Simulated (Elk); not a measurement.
**Cost against accuracy in the optics of CdF2**

How far do the settings move the optical read-outs of CdF2?

Method: DFT, PBE, all-electron APW+lo, Dirac cores, scalar-relativistic bands, independent-particle optical response without local fields, in Elk 11.2.3 (patched build).

### Step 1. Starting point

The structure is cubic, space group Fm-3m (No. 225). The conventional cell has a = 5.388 Å, b = 5.388 Å, c = 5.388 Å, α = 90.00°, β = 90.00°, γ = 90.00°. Nearest to Cd lie 8 F at 2.33 Å. Nearest to F lie 4 Cd at 2.33 Å. Farther neighbours and most contacts between anions are not listed.

### Step 2. Ground state

First the ground state: is it a metal or has it a gap?

This step: DFT, PBE, all-electron APW+lo, Dirac cores, scalar-relativistic bands, ground state (Elk 11.2.3 (patched build)).

elk.in reads:

```
tasks
  0
  120

xctype
  20

nempty
  14

lorbcnd
  .true.

rgkmax
  7.0

swidth
  0.0018375

maxscl
  100

epsengy
  1e-05

sppath
  './'

avec
  0.0000000000 5.0909221797 5.0909221797
  5.0909221797 0.0000000000 5.0909221797
  5.0909221797 5.0909221797 0.0000000000

atoms
  2
  'Cd.in'
  1
  0.0000000000 0.0000000000 0.0000000000   0.000 0.000 0.000
  'F.in'
  2
  0.7500000000 0.7500000000 0.7500000000   0.000 0.000 0.000
  0.2500000000 0.2500000000 0.2500000000   0.000 0.000 0.000

ngridk
  6 6 6

vkloff
  0.0500 0.1500 0.2500
```

Command:

```sh
OMP_NUM_THREADS=2 elk
```

Numbers of over 12 decimals in the logs are rounded to 6 here.

The log of the run:

```text
┌─────────────────────────┐
│ Elk code version 11.2.3 │
└─────────────────────────┘

All units are atomic (Hartree, Bohr, etc.)

┌─────────────────────────────────────────────────┐
│ Ground-state run starting from atomic densities │
└─────────────────────────────────────────────────┘

Lattice vectors :
   0.000000000       5.090922180       5.090922180
   5.090922180       0.000000000       5.090922180
   5.090922180       5.090922180       0.000000000

Reciprocal lattice vectors :
 -0.6170969704      0.6170969704      0.6170969704
[...]
muffin-tins (core leakage)
  species : 1 (Cd)
[...]
species : 2 (F)
   atom 1                    :    8.855562541     ( -0.2910738730E-06)
   atom 2                    :    8.855562541     ( -0.2910738730E-06)
 total in muffin-tins        :    63.89981549
 total calculated charge     :    65.99920772
 total charge                :    66.00000000
 error                       :   0.7922758048E-03

┌──────────────────────────────┐
│ Self-consistent loop stopped │
└──────────────────────────────┘

Warning : core states of species 1 leak from the muffin-tin :   0.5039336742E-03

Wrote STATE.OUT
[key lines of the parts left out:]
total energy                :     -5795.8765419582
```

It took 99 s on 2 threads of Arm Neoverse V2, shared host; peak memory 0.18 GiB.

Read-outs, printed or worked out from the files:

| Quantity | Value |
| --- | --- |
| total energy | -5796 Ha |
| Fermi energy | 1.246 eV |
| DOS at the Fermi level | 2.01e-9 states/eV/cell |
| gap on the k-mesh | 3.165 eV |
| direct gap on the mesh | 3.649 eV |

There is a gap, 3.16 eV on this mesh (points off the mesh can give less), so no carriers' term is needed.

### Step 3. Independent particles

The spectrum is a sum over vertical transitions between filled and empty bands at the fixed density, so many empty bands are needed.

This step: DFT, PBE, all-electron APW+lo, Dirac cores, scalar-relativistic bands, independent-particle optical response without local fields (Elk 11.2.3 (patched build)).

Changes to elk.in since step 2:

```diff
@@ -1,4 +1,6 @@
 tasks
-  0
-  120
+  121
+
+optcomp
+  1 1
 
@@ -17,9 +19,7 @@
 swidth
-  0.0018375
+  0.0110248
 
-maxscl
-  100
-
-epsengy
-  1e-05
+wplot
+  400 100 0
+  0.0 0.91873
```

Command:

```sh
OMP_NUM_THREADS=2 elk
```

The log of the run:

```text
┌─────────────────────────────────┐
│ Elk code version 11.2.3 started │
└─────────────────────────────────┘

Info(readinput): the functional depends on the density's gradient
 muffin-tin radial points multiplied by    2.00000
 (not where nrmtscf is given)

┌────────────────────┐
│ Current task : 121 │
└────────────────────┘
Info(checkmt): changed muffin-tin radius of species 1 (Cd) from   2.6000 to   2.4637
Info(checkmt): changed muffin-tin radius of species 2 (F) from   2.0000 to   1.8952

Info(dielectric):
 dielectric tensor written to EPSILON_ij.OUT
 optical conductivity written to SIGMA_ij.OUT
 for components
  i = 1, j = 1

┌──────────────────┐
│ Elk code stopped │
└──────────────────┘
```

Run time: 1.5 s. Hardware: 2 threads; peak memory 0.04 GiB; 3 s of CPU time.

Read-outs, printed or worked out from the files:

| Property | Result |
| --- | --- |
| electronic dielectric constant ε∞, mean over x, y and z (by symmetry where fewer were run) | 2.813 |

The Im ε, E ∥ x has structure finer than the step of the table below, so its rows give means over 1 eV, whole bins alone (the curve runs from 0 to 24.9 eV). Peaks (eV: height): 10.2: 2.28, 13.7: 2.34, 21.2: 1.05.

Sum at mesh points, not converged in k; values under the direct gap are tails of Lorentzian lines. The Im ε, E ∥ x by photon energy; means over each step:

```
photon energy (eV)  Im ε, E ∥ x
                 1       0.0143
                 2       0.0349
                 3       0.0850
                 4        0.415
                 5        0.914
                 6         1.25
                 7         1.24
                 8         1.18
                 9         1.31
                10         1.89
                11         1.59
                12         1.61
                13         1.89
                14         2.26
                15         1.78
                16         1.12
                17         1.00
                18         1.03
                19        0.798
                20        0.809
                21        0.992
                22        0.864
                23        0.820
                24        0.962
```

### Step 4. RPA with local fields

The induced potential is part of this response.

This step: DFT, PBE, all-electron APW+lo, Dirac cores, scalar-relativistic bands, RPA, optical limit (Elk 11.2.3 (patched build)).

Changes to elk.in since step 3:

```diff
@@ -1,3 +1,9 @@
 tasks
-  121
+  320
+
+fxctype
+  1
+
+gmaxrf
+  2
```

Command:

```sh
OMP_NUM_THREADS=2 elk
```

The log of the run:

```text
┌─────────────────────────────────┐
│ Elk code version 11.2.3 started │
└─────────────────────────────────┘

Info(readinput): the functional depends on the density's gradient
 muffin-tin radial points multiplied by    2.00000
 (not where nrmtscf is given)

┌────────────────────┐
│ Current task : 320 │
└────────────────────┘
Info(checkmt): changed muffin-tin radius of species 1 (Cd) from   2.6000 to   2.4637
Info(checkmt): changed muffin-tin radius of species 2 (F) from   2.0000 to   1.8952

Info(tddftlr):
 Dielectric tensor written to EPSILON_TDDFT_ij.OUT
 Inverse written to EPSINV_TDDFT_ij.OUT
 Macroscopic part written to EPSM_TDDFT_ij.OUT
 for components
  i = 1, j = 1

 Faraday angle parameters Δδ and Δβ written to FARADAY.OUT
 MOKE Kerr angle written to KERR_TDDFT.OUT
 Magnetic linear dichroism (MLD) spectrum written to MLD.OUT

 Note that the q-vector is zero and therefore the head of the
 tensor is a 3 × 3 matrix and the wings are 3 × ngrf matrices

┌──────────────────┐
│ Elk code stopped │
└──────────────────┘
```

The job ended after 92 s (2 threads; peak memory 0.06 GiB; 2.9 min of CPU time).

Numbers from this step:

* electronic dielectric constant ε∞, mean over x, y and z (by symmetry where fewer were run): 2.713

The runs together. Table of Im ε by photon energy; read off at these points:

```
photon energy (eV)  base run  RPA with local fields
              0.00         0                      -
              0.50   0.00677                0.00675
              1.00    0.0141                 0.0141
              1.50    0.0228                 0.0228
              2.00    0.0341                 0.0341
              2.50    0.0506                 0.0507
              3.00    0.0791                 0.0795
              3.50     0.145                  0.146
              4.00     0.396                  0.400
              4.50     0.727                  0.734
              5.00     0.916                  0.928
              5.50      1.13                   1.15
              5.94      1.33                   1.35
              6.00      1.32                   1.35
              6.50      1.13                   1.16
              7.00      1.23                   1.25
              7.44      1.34                   1.36
              7.50      1.34                   1.36
              8.00      1.11                   1.14
              8.50      1.16                   1.17
              9.00      1.32                   1.35
              9.50      1.41                   1.47
             10.00      1.96                   1.98
             10.25      2.28                   2.32
             10.50      2.07                   2.09
             11.00      1.57                   1.56
             11.50      1.26                   1.23
             12.00      1.62                   1.51
             12.50      1.92                   1.80
             13.00      1.77                   1.54
             13.50      2.24                   1.95
             13.69      2.34                   2.06
             14.00      2.25                   1.98
             14.50      2.15                   1.88
             15.00      1.85                   1.62
             15.50      1.25                   1.10
             16.00      1.12                  0.964
             16.50      1.06                  0.898
             17.00     0.957                  0.763
             17.50      1.08                  0.779
             18.00      1.03                  0.811
             18.50     0.929                  0.808
             19.00     0.780                  0.733
             19.50     0.719                  0.644
             20.00     0.828                  0.718
             20.50     0.882                  0.755
             21.00      1.02                  0.864
             21.19      1.05                  0.893
             21.50     0.999                  0.874
             22.00     0.859                  0.768
             22.50     0.755                  0.684
             23.00     0.815                  0.713
             23.50     0.928                  0.823
             24.00     0.938                  0.857
             24.50     0.997                  0.939
```

ε∞ goes from 2.81 to 2.71, at 1.9 times the base run's time with the bands' step included (this step alone took 92 s, against 1.5 s).

### Step 5. Scissors of 1 eV

The gap is opened by hand; the transitions move up and the static response falls.

This step: DFT, PBE, all-electron APW+lo, Dirac cores, scalar-relativistic bands, independent-particle optical response without local fields (Elk 11.2.3 (patched build)).

Changes to elk.in since step 4:

```diff
@@ -1,9 +1,3 @@
 tasks
-  320
-
-fxctype
-  1
-
-gmaxrf
-  2
+  121
 
@@ -30,2 +24,5 @@
   0.0 0.91873
+
+scissor
+  0.036749
```

Command:

```sh
OMP_NUM_THREADS=2 elk
```

The log of the run:

```text
┌─────────────────────────────────┐
│ Elk code version 11.2.3 started │
└─────────────────────────────────┘

Info(readinput): the functional depends on the density's gradient
 muffin-tin radial points multiplied by    2.00000
 (not where nrmtscf is given)

┌────────────────────┐
│ Current task : 121 │
└────────────────────┘
Info(checkmt): changed muffin-tin radius of species 1 (Cd) from   2.6000 to   2.4637
Info(checkmt): changed muffin-tin radius of species 2 (F) from   2.0000 to   1.8952

Info(dielectric):
 dielectric tensor written to EPSILON_ij.OUT
 optical conductivity written to SIGMA_ij.OUT
 for components
  i = 1, j = 1

┌──────────────────┐
│ Elk code stopped │
└──────────────────┘
```

It took 1.5 s on 2 threads; peak memory 0.04 GiB.

This step gave:

```
electronic dielectric constant ε∞, mean over x, y and z (by symmetry where fewer were run) : 2.659
```

The runs together. Table of Im ε by photon energy; read off at these points:

```
photon energy (eV)  base run  scissors of 1 eV
              0.00         0                 0
              0.50   0.00677           0.00443
              1.00    0.0141           0.00911
              1.50    0.0228            0.0143
              2.00    0.0341            0.0205
              2.50    0.0506            0.0282
              3.00    0.0791            0.0388
              3.50     0.145            0.0547
              4.00     0.396            0.0827
              4.50     0.727             0.149
              5.00     0.916             0.399
              5.50      1.13             0.729
              5.94      1.33             0.924
              6.00      1.32             0.918
              6.50      1.13              1.13
              7.00      1.23              1.33
              7.44      1.34              1.14
              7.50      1.34              1.14
              8.00      1.11              1.23
              8.50      1.16              1.34
              9.00      1.32              1.12
              9.50      1.41              1.16
             10.00      1.96              1.33
             10.25      2.28              1.40
             10.50      2.07              1.41
             11.00      1.57              1.96
             11.25      1.32              2.28
             11.50      1.26              2.07
             12.00      1.62              1.57
             12.50      1.92              1.26
             13.00      1.77              1.62
             13.50      2.24              1.93
             13.69      2.34              1.82
             14.00      2.25              1.77
             14.50      2.15              2.25
             14.69      2.09              2.34
             15.00      1.85              2.25
             15.50      1.25              2.15
             16.00      1.12              1.85
             16.50      1.06              1.25
             17.00     0.957              1.12
             17.50      1.08              1.06
             18.00      1.03             0.958
             18.50     0.929              1.08
             19.00     0.780              1.04
             19.50     0.719             0.929
             20.00     0.828             0.780
             20.50     0.882             0.719
             21.00      1.02             0.829
             21.19      1.05             0.860
             21.50     0.999             0.883
             22.00     0.859              1.02
             22.50     0.755             0.999
             23.00     0.815             0.859
             23.50     0.928             0.755
             24.00     0.938             0.815
             24.50     0.997             0.929
```

ε∞ goes from 2.81 to 2.66, at about the same cost with the bands' step included (this step alone took 1.5 s, against 1.5 s).

### Step 6. Bootstrap kernel with scissors of 0.5 eV

The bootstrap kernel takes its long-range strength from the dielectric function itself, with no typed parameter.

This step: DFT, PBE, all-electron APW+lo, Dirac cores, scalar-relativistic bands, linear-response TDDFT with the bootstrap kernel, optical limit (Elk 11.2.3 (patched build)).

Changes to elk.in since step 5:

```diff
@@ -1,3 +1,9 @@
 tasks
-  121
+  320
+
+fxctype
+  210
+
+gmaxrf
+  2
 
@@ -26,3 +32,3 @@
 scissor
-  0.036749
+  0.018375
```

Command:

```sh
OMP_NUM_THREADS=2 elk
```

The log of the run:

```text
┌─────────────────────────────────┐
│ Elk code version 11.2.3 started │
└─────────────────────────────────┘

Info(readinput): the functional depends on the density's gradient
 muffin-tin radial points multiplied by    2.00000
 (not where nrmtscf is given)

┌────────────────────┐
│ Current task : 320 │
└────────────────────┘
Info(checkmt): changed muffin-tin radius of species 1 (Cd) from   2.6000 to   2.4637
Info(checkmt): changed muffin-tin radius of species 2 (F) from   2.0000 to   1.8952
Info(tddftlr): done 10 bootstrap iterations
 head of matrix v⁻¹⸍² f_xc v⁻¹⸍² :   0.2838380393
  multiplied by -4π gives α :   -3.566813996

Info(tddftlr):
 Dielectric tensor written to EPSILON_TDDFT_ij.OUT
 Inverse written to EPSINV_TDDFT_ij.OUT
 Macroscopic part written to EPSM_TDDFT_ij.OUT
 for components
  i = 1, j = 1

 Faraday angle parameters Δδ and Δβ written to FARADAY.OUT
 MOKE Kerr angle written to KERR_TDDFT.OUT
 Magnetic linear dichroism (MLD) spectrum written to MLD.OUT

 Note that the q-vector is zero and therefore the head of the
 tensor is a 3 × 3 matrix and the wings are 3 × ngrf matrices

┌──────────────────┐
│ Elk code stopped │
└──────────────────┘
```

Wall time 87 s (2 threads); peak memory 0.06 GiB; 2.8 min of CPU time.

Numbers from this step:

```
electronic dielectric constant ε∞, mean over x, y and z (by symmetry where fewer were run) : 3.253
```

[end of part 1 of 2]

[Machine, clock and banner lines and Python warnings are left out of the logs.]

[Logs are printed without paths, hosts, clocks, repeated set-up lines and the standing remarks that a program may print on its own settings, such as how far it seeks lower states.]

[Hosts, paths, dates, database ids (printed as entryN), source tags and the programs' standing remarks are cut or masked in the printed files.]
